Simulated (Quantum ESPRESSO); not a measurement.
# CrSe2: which magnetic order is lowest

Wanted: the moments of CrSe2 and the energy of each order that was tried.

Method: PBE with U = 3.5 eV on Cr d (ortho-atomic projectors); plane waves with GBRV 1.5 PBE potentials, no spin-orbit coupling, in Quantum ESPRESSO 7.5.

## Step 1: Set-up

Symmetry: P-3m1, No. 164, trigonal system. The conventional cell has a = 3.528 Å, b = 3.528 Å, c = 5.773 Å, α = 90.00°, β = 90.00°, γ = 120.00°. Nearest to Cr lie 6 Se at 2.49 Å. Se has 3 Cr at 2.49 Å nearest. Farther neighbours and most contacts between anions are not listed.

The cell comes from Materials Project 2023-11-01, a database of computed structures, and need not be the stable phase.

## Step 2: Run 1 (ferro +)

The signs are those of the starting moments on the seeded atoms, the atoms that are given a moment.

The input, pw.in:

```
&CONTROL
  calculation = 'scf'
  prefix = 'pwscf'
  outdir = './tmp'
  pseudo_dir = './pseudo'
  disk_io = 'nowf'
/
&SYSTEM
  ibrav = 0
  celldm(1) = 8
  nat = 3
  ntyp = 2
  ecutwfc = 40
  ecutrho = 280
  nbnd = 22
  occupations = 'smearing'
  smearing = 'fd'
  degauss = 0.00367493
  nspin = 2
  starting_magnetization(1) = 0.2143
  starting_magnetization(2) = 0
/
&ELECTRONS
  conv_thr = 6d-09
  electron_maxstep = 150
  mixing_beta = 0.3
/
ATOMIC_SPECIES
Cr     51.9961 cr_pbe_v1.5.uspp.F.UPF
Se     78.9710 se_pbe_v1.uspp.F.UPF
CELL_PARAMETERS alat
   0.8333847648077    0.0000000000000    0.0000000000000
  -0.4166923824039    0.7217323774408    0.0000000000000
   0.0000000000000    0.0000000000000    1.3636799600999
ATOMIC_POSITIONS crystal
Cr      0.0000000000    0.0000000000    0.0000000000
Se      0.6666666700    0.3333333300    0.7528510100
Se      0.3333333300    0.6666666700    0.2471489900
K_POINTS automatic
8 8 4 0 0 0
HUBBARD {ortho-atomic}
U Cr-3d 3.5000
```

Command:

```bash
> OMP_NUM_THREADS=1 mpirun -n 4 pw.x -nk 4 -in pw.in > pw.out
```

What it wrote:

```text
Program PWSCF v.7.5 starts

     Message from routine setup:
     using ibrav=0 with symmetry is DISCOURAGED, use correct ibrav instead

     K-points division:     npool     =       4
     Subspace diagonalization in iterative solution of the eigenvalue problem:

     G-vector sticks info
     --------------------
     sticks:   dense  smooth     PW     G-vecs:    dense   smooth      PW
     Sum         847     499    151                33233    14401    2431

     Using Slab Decomposition

     bravais-lattice index     =            0
     lattice parameter (alat)  =       8.0000  a.u.
     unit-cell volume          =     419.9564 (a.u.)^3
     number of atoms/cell      =            3
     number of atomic types    =            2
     number of electrons       =        26.00
     number of Kohn-Sham states=           22
     kinetic-energy cutoff     =      40.0000  Ry
     charge density cutoff     =     280.0000  Ry
     scf convergence threshold =      6.0E-09
     mixing beta               =       0.3000
     number of iterations used =            8  plain     mixing
     Exchange-correlation= SLA  PW   PBE  PBE
                           (   1   4   3   4   0   0   0)
     Hubbard projectors: ortho-atomic
     Hubbard parameters of DFT+U (Dudarev formulation) in eV:
     U(Cr-3d) =  3.5000

     Internal variables: lda_plus_u =T, lda_plus_u_kind = 0

     Internal variables: orbital_resolved =F, hub_pot_fix =F, apply_U = F

     celldm(1)=   8.000000  celldm(2)=   0.000000  celldm(3)=   0.000000
     celldm(4)=   0.000000  celldm(5)=   0.000000  celldm(6)=   0.000000

     crystal axes: (cart. coord. in units of alat)
               a(1) = (   0.833385   0.000000   0.000000 )
               a(2) = (  -0.416692   0.721732   0.000000 )
               a(3) = (   0.000000   0.000000   1.363680 )

     reciprocal axes: (cart. coord. in units 2 pi/alat)
               b(1) = (  1.199926  0.692778 -0.000000 )
               b(2) = (  0.000000  1.385555  0.000000 )
               b(3) = (  0.000000 -0.000000  0.733310 )

     PseudoPot. # 1 for Cr read from file:
     cr_pbe_v1.5.uspp.F.UPF
     Pseudo is Ultrasoft + core correction, Zval = 14.0
     Generated by new atomic code, or converted to UPF format
     Using radial grid of  857 points,  6 beta functions with:
                l(1) =   0
                l(2) =   0
                l(3) =   1
                l(4) =   1
                l(5) =   2
                l(6) =   2
     Q(r) pseudized with  8 coefficients,  rinner =    0.950   0.950   0.950
                                                       0.950   0.950

     PseudoPot. # 2 for Se read from file:
     se_pbe_v1.uspp.F.UPF
     Pseudo is Ultrasoft + core correction, Zval =  6.0
     Generated by new atomic code, or converted to UPF format
     Using radial grid of  877 points,  6 beta functions with:
                l(1) =   0
                l(2) =   0
                l(3) =   1
                l(4) =   1
                l(5) =   2
                l(6) =   2
     Q(r) pseudized with  8 coefficients,  rinner =    1.300   1.300   1.300
                                                       1.300   1.300

     atomic species   valence    mass     pseudopotential
     Cr               14.00    51.99610     Cr( 1.00)
     Se                6.00    78.97100     Se( 1.00)

     Starting magnetic structure
     atomic species   magnetization
     Cr              0.214
     Se              0.000

     12 Sym. Ops., with inversion, found

   Cartesian axes

     site n.     atom                  positions (alat units)
         1        Cr     tau(   1) = (   0.0000000   0.0000000   0.0000000  )
         2        Se     tau(   2) = (   0.4166924   0.2405775   1.0266478  )
         3        Se     tau(   3) = (  -0.0000000   0.4811549   0.3370321  )

     number of k points=    35  Fermi-Dirac smearing, width (Ry)=  0.0037
                       cart. coord. in units 2pi/alat
        k(    1) = (   0.0000000   0.0000000   0.0000000), wk =   0.0039062
        k(    2) = (   0.0000000   0.0000000   0.1833275), wk =   0.0078125
        k(    3) = (   0.0000000   0.0000000  -0.3666549), wk =   0.0039062
        k(    4) = (   0.0000000   0.1731944   0.0000000), wk =   0.0234375
        k(    5) = (   0.0000000   0.1731944   0.1833275), wk =   0.0234375
        [... 30 further k-points ...]

     Dense  grid:    33233 G-vectors     FFT dimensions: (  36,  36,  60)

     Smooth grid:    14401 G-vectors     FFT dimensions: (  27,  27,  45)

     Check: negative core charge=   -0.000002
     Generating pointlists ...
     new r_m :   0.2423 (alat units)  1.9386 (a.u.) for type    1
     new r_m :   0.2423 (alat units)  1.9386 (a.u.) for type    2

     Initial potential from superposition of free atoms

     starting charge      24.9998, renormalised to      26.0000

     negative rho (up, down):  1.091E-03 7.033E-04

     STARTING HUBBARD OCCUPATIONS:

     =================== HUBBARD OCCUPATIONS ===================
     ------------------------ ATOM    1 ------------------------
     Tr[ns(  1)] (up, down, total) =   3.40000  0.00000  3.40000
     Atomic magnetic moment for atom   1 =   3.40000
     [... lines left out ...]
     Number of occupied Hubbard levels =    3.4000

     Atomic wfc used for Hubbard projectors are orthogonalized

     Starting wfcs are   18 randomized atomic wfcs +    4 random wfcs

     Self-consistent Calculation

     iteration #  1     ecut=    40.00 Ry     beta= 0.30
     Davidson diagonalization with overlap
     ethr =  1.00E-02,  avg # of iterations =  5.3

     =================== HUBBARD OCCUPATIONS ===================
     ------------------------ ATOM    1 ------------------------
     Tr[ns(  1)] (up, down, total) =   3.17622  0.47547  3.65169
     Atomic magnetic moment for atom   1 =   2.70076
     [... lines left out ...]
     Number of occupied Hubbard levels =    3.6517

     negative rho (up, down):  8.582E-04 1.121E-03

     total energy              =    -262.39190241 Ry
     estimated scf accuracy    <       0.75000881 Ry

     total magnetization       =     2.06 Bohr mag/cell
     absolute magnetization    =     3.21 Bohr mag/cell

     iteration #  2     ecut=    40.00 Ry     beta= 0.30
     Davidson diagonalization with overlap
     ethr =  2.88E-03,  avg # of iterations =  1.9

     negative rho (up, down):  6.117E-04 1.203E-03

     total energy              =    -262.49598705 Ry
     estimated scf accuracy    <       1.15614884 Ry

     total magnetization       =     2.77 Bohr mag/cell
     absolute magnetization    =     3.83 Bohr mag/cell

     iteration #  3     ecut=    40.00 Ry     beta= 0.30
     Davidson diagonalization with overlap
     ethr =  2.88E-03,  avg # of iterations =  1.0

     negative rho (up, down):  2.319E-04 1.514E-03

     total energy              =    -262.61747960 Ry
     estimated scf accuracy    <       0.03278137 Ry

     total magnetization       =     2.58 Bohr mag/cell
     absolute magnetization    =     3.72 Bohr mag/cell

     [... further iterations left out ...]

     iteration # 10     ecut=    40.00 Ry     beta= 0.30
     Davidson diagonalization with overlap
     ethr =  3.36E-09,  avg # of iterations =  3.4

     negative rho (up, down):  0.000E+00 3.591E-03

     total energy              =    -262.63353345 Ry
     estimated scf accuracy    <       0.00000025 Ry

     total magnetization       =     2.59 Bohr mag/cell
     absolute magnetization    =     4.01 Bohr mag/cell

     iteration # 11     ecut=    40.00 Ry     beta= 0.30
     Davidson diagonalization with overlap
     ethr =  9.49E-10,  avg # of iterations =  2.2

     negative rho (up, down):  0.000E+00 3.592E-03

     total energy              =    -262.63353399 Ry
     estimated scf accuracy    <       0.00000004 Ry

     total magnetization       =     2.59 Bohr mag/cell
     absolute magnetization    =     4.02 Bohr mag/cell

     iteration # 12     ecut=    40.00 Ry     beta= 0.30
     Davidson diagonalization with overlap
     ethr =  1.37E-10,  avg # of iterations =  3.0

     negative rho (up, down):  0.000E+00 3.594E-03

     total energy              =    -262.63353411 Ry
     estimated scf accuracy    <       0.00000002 Ry

     total magnetization       =     2.59 Bohr mag/cell
     absolute magnetization    =     4.02 Bohr mag/cell

     iteration # 13     ecut=    40.00 Ry     beta= 0.30
     Davidson diagonalization with overlap
     ethr =  6.06E-11,  avg # of iterations =  2.2

     negative rho (up, down):  0.000E+00 3.594E-03

     Magnetic moment per site  (integrated on atomic sphere of radius R)
     atom   1 (R=0.242)  charge= 12.1083  magn=  2.9914
     atom   2 (R=0.242)  charge=  3.6852  magn= -0.2482
     atom   3 (R=0.242)  charge=  3.6852  magn= -0.2482

     End of self-consistent calculation

     =================== HUBBARD OCCUPATIONS ===================
     ------------------------ ATOM    1 ------------------------
     Tr[ns(  1)] (up, down, total) =   3.92943  0.58039  4.50982
     Atomic magnetic moment for atom   1 =   3.34904
     [... lines left out ...]
     Number of occupied Hubbard levels =    4.5098

     [... lines left out ...]
     the Fermi energy is     7.5013 ev

!    total energy              =    -262.63353421 Ry
     estimated scf accuracy    <          1.9E-09 Ry
     smearing contrib. (-TS)   =      -0.00061320 Ry
     internal energy E=F+TS    =    -262.63292101 Ry

     The total energy is F=E-TS. E is the sum of the following terms:
     one-electron contribution =    -141.65654323 Ry
     hartree contribution      =      80.42865451 Ry
     xc contribution           =     -82.03942650 Ry
     ewald contribution        =    -119.50823391 Ry
     Hubbard energy            =       0.14262812 Ry

     total magnetization       =     2.59 Bohr mag/cell
     absolute magnetization    =     4.02 Bohr mag/cell

     convergence has been achieved in  13 iterations

=------------------------------------------------------------------------------=
   JOB DONE.
=------------------------------------------------------------------------------=
```

It took 11 s on 4 MPI ranks of Intel Xeon 6975P-C (Granite Rapids), shared host; peak memory 0.45 GiB; 42 s of CPU time.

Spin moment in the atom's sphere by atom:

```csv
atom,spin moment in the atom's sphere (μB)
Cr1,2.99
Se2,-0.25
Se3,-0.25
```

This step gave:

```
smearing term TS       : 0.008343 eV
magnetization          : 2.588 μB
absolute magnetization : 4.017 μB
final state            : ferromagnetic
```

Spin density in the ac plane at fractional y = 0.000, with atoms of Cr within 0.2 Å of it.

Ten even steps from '_' (0.0 e/Å³) to '@' (3.6 e/Å³), each cell a mean:
```
@@**::..______________..--##
++--..__________________..--
....______________________..
____________________________
____________________________
____________________________
____________________________
____________________________
____________________________
____________________________
____________________________
____________________________
____________________________
____________________________
____________________________
____________________________
____________________________
____________________________
..__________________________
==::..__________________..--
@@++::________________..::**
@@%%==..______________..++@@
```
Columns run along a (3.5 Å), rows up along c (5.8 Å). Atoms in or near the plane, at fractional coordinates: Cr at (0.00, 0.00).

Valence density in the ac plane at fractional y = 0.000, with atoms of Cr within 0.2 Å of it. It is the smooth field of the valence electrons, not physical close to the nuclei.

Ten steps, logarithmic in the rise over the least value, from '_' (0 e/Å³) to '@' (13 e/Å³), each cell a mean:
```
@@@@##==::........::::++%%@@
@@%%**--::::::::::::::==**%%
++++--::::::::::::::::::==++
::::::::::::::::::::::::::::
......::::::------::::......
........::::----::::::......
____......::::::::::....____
______......::::::....______
__________..........________
______________..____________
____________________________
____________________________
__________..........________
________......::......______
______....::::::::::....____
__......::::::--::::::....__
........::::------::::......
::::::::::::::--::::::::::::
==----::::::::::::::::::--==
%%##++--::::::::::::::--++##
@@@@##==::::......::::++%%@@
##@@%%++::..........--**@@@@
```
Columns run along a (3.5 Å), rows up along c (5.8 Å). Atoms in or near the plane, at fractional coordinates: Cr at (0.00, 0.00).

(Part 1 of 2 ends here.)

[Logs and program files are shortened in this print: banners, set-up blocks, solver, clock and traceback lines can be left out without a mark of their own.]

[Logs are printed without paths, hosts, clocks, repeated set-up lines and the standing remarks that a program may print on its own settings, such as how far it seeks lower states.]

[Hosts, paths, dates, database ids (printed as entryN), source tags and the programs' standing remarks are cut or masked in the printed files.]

[Where a cell is said to come from a database of computed structures, the database is the Materials Project.]
